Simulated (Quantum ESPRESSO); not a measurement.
Consider Bi2O3 (P-3m1).

```
CELL_PARAMETERS angstrom
3.85352 0.00000 0.00000
-1.92676 3.33725 0.00000
0.00000 0.00000 5.92726
ATOMIC_POSITIONS crystal
Bi 0.33333 0.66667 0.24352
Bi 0.66667 0.33333 0.75648
O 0.00000 0.00000 0.00000
O 0.33333 0.66667 0.63152
O 0.66667 0.33333 0.36848
```

Absorber: atom 3, with 6 Bi at 2.65 Å (octahedral, site symmetry -3m). Method: Quantum ESPRESSO XSpectra, LDA, full core hole (charged cell), 15-atom cell with 6.7 Å between holes, 4×4×4 k points, dipole transitions, Lorentzian half width 0.3 eV up to 4 eV, rising linearly to 2.5 eV at 25 eV (counted from xe0, 0.7 eV below the zero used here), without spin-orbit coupling.

Question: What does the O K edge look like?

Main maxima up to 24 eV above the zero (height): 3.0 eV (3.17) and 14.0 eV (1.17). A K edge sees empty p states on the absorber. The total-energy difference plus the lowest empty eigenvalue puts the zero at 532.61 eV. One term is added: -8.83 eV, since the hole is spin-paired here and a spin-polarised one costs that much less in the free atom (computed apart). The photon energy is then 523.78 eV. The functional and the charged cell's background leave an error in such absolute values: in the free atom LDA prices this hole 4.1 eV below PBE (computed apart), and PBE is itself good to a few eV.

The O K spectrum (energy from the lowest empty level; intensity scaled to a mean of 1 over the first 20 eV; the points at xe0, where the cut of filled states can leave a spike, are interpolated; polarised curves are means over the symmetry-equivalent atoms):

| E (eV) | isotropic | ε ⊥ c | ε ∥ c |
| --- | --- | --- | --- |
| -2.0 | 0.05 | 0.05 | 0.05 |
| -1.0 | 0.08 | 0.08 | 0.08 |
| 0.0 | 0.19 | 0.18 | 0.22 |
| 1.0 | 0.94 | 0.86 | 1.09 |
| 2.0 | 1.73 | 1.93 | 1.34 |
| 3.0 | 3.15 | 3.27 | 2.91 |
| 4.0 | 2.00 | 1.69 | 2.61 |
| 5.0 | 0.93 | 0.84 | 1.12 |
| 6.0 | 0.37 | 0.34 | 0.42 |
| 7.0 | 0.35 | 0.30 | 0.43 |
| 8.0 | 0.37 | 0.31 | 0.49 |
| 9.0 | 0.38 | 0.34 | 0.45 |
| 10.0 | 0.55 | 0.49 | 0.66 |
| 11.0 | 0.76 | 0.68 | 0.92 |
| 12.0 | 0.96 | 0.88 | 1.12 |
| 13.0 | 1.12 | 1.10 | 1.15 |
| 14.0 | 1.17 | 1.27 | 0.95 |
| 15.0 | 1.12 | 1.28 | 0.80 |
| 16.0 | 1.01 | 1.15 | 0.72 |
| 17.0 | 0.92 | 1.02 | 0.72 |
| 18.0 | 0.89 | 0.92 | 0.81 |
| 19.0 | 0.88 | 0.86 | 0.91 |
| 20.0 | 0.89 | 0.85 | 0.96 |
| 21.0 | 0.89 | 0.86 | 0.94 |
| 22.0 | 0.87 | 0.85 | 0.92 |
| 23.0 | 0.87 | 0.84 | 0.94 |
| 24.0 | 0.88 | 0.83 | 0.97 |
| 25.0 | 0.86 | 0.81 | 0.96 |
| 26.0 | 0.80 | 0.76 | 0.87 |
| 27.0 | 0.72 | 0.70 | 0.75 |
| 28.0 | 0.67 | 0.67 | 0.68 |
| 29.0 | 0.65 | 0.65 | 0.66 |
| 30.0 | 0.65 | 0.64 | 0.66 |
| 31.0 | 0.65 | 0.64 | 0.67 |
| 32.0 | 0.65 | 0.65 | 0.64 |

The crystal has 2 inequivalent O sites and not all are shown here, while a measurement adds them all. The structure is a computed Materials Project entry and may be a hypothetical form.

Wall times in the study that this comes from, which may hold more runs than are used here (LDA, Bi2O3, cutoff 50 Ry), on shared hosts:

| program | run | atoms | k-mesh | core hole | hardware | wall time |
| --- | --- | --- | --- | --- | --- | --- |
| Quantum ESPRESSO's pw.x | SCF | 5 | 8×8×5 | – | 4 MPI ranks of Intel Xeon Platinum 8488C (Sapphire Rapids) | 27 s |
| Quantum ESPRESSO's pw.x | SCF | 15 | 4×4×4 | FCH | 4 MPI ranks of Intel Xeon Platinum 8488C (Sapphire Rapids) | 1.8 min |
| Quantum ESPRESSO's xspectra.x | a stored spectrum broadened anew | 15 | 4×4×4 | FCH | 1 thread of Intel Xeon Platinum 8488C (Sapphire Rapids) | 3.1 s |

Each time is that of one step. Some steps read the files of earlier runs, which need not all be listed here.

[Banner, clock and machine lines of the logs are left out without a mark of their own.]

[Logs are printed without paths, hosts, clocks, repeated set-up lines and the standing remarks that a program may print on its own settings, such as how far it seeks lower states.]

[Hosts, paths, dates, database ids (printed as entryN), source tags and the programs' standing remarks are cut or masked in the printed files.]

[Lists of maxima count a maximum above −3 eV only where it reaches 4 % of the highest in the window and stands out from its surroundings by 2 % of it (1.5 % where it reaches 55 %); shoulders and weaker maxima are passed over, and of the rest the first, up to two pre-edge ones and the few strongest are named.]

[This study's Quantum ESPRESSO runs used version 7.5.]
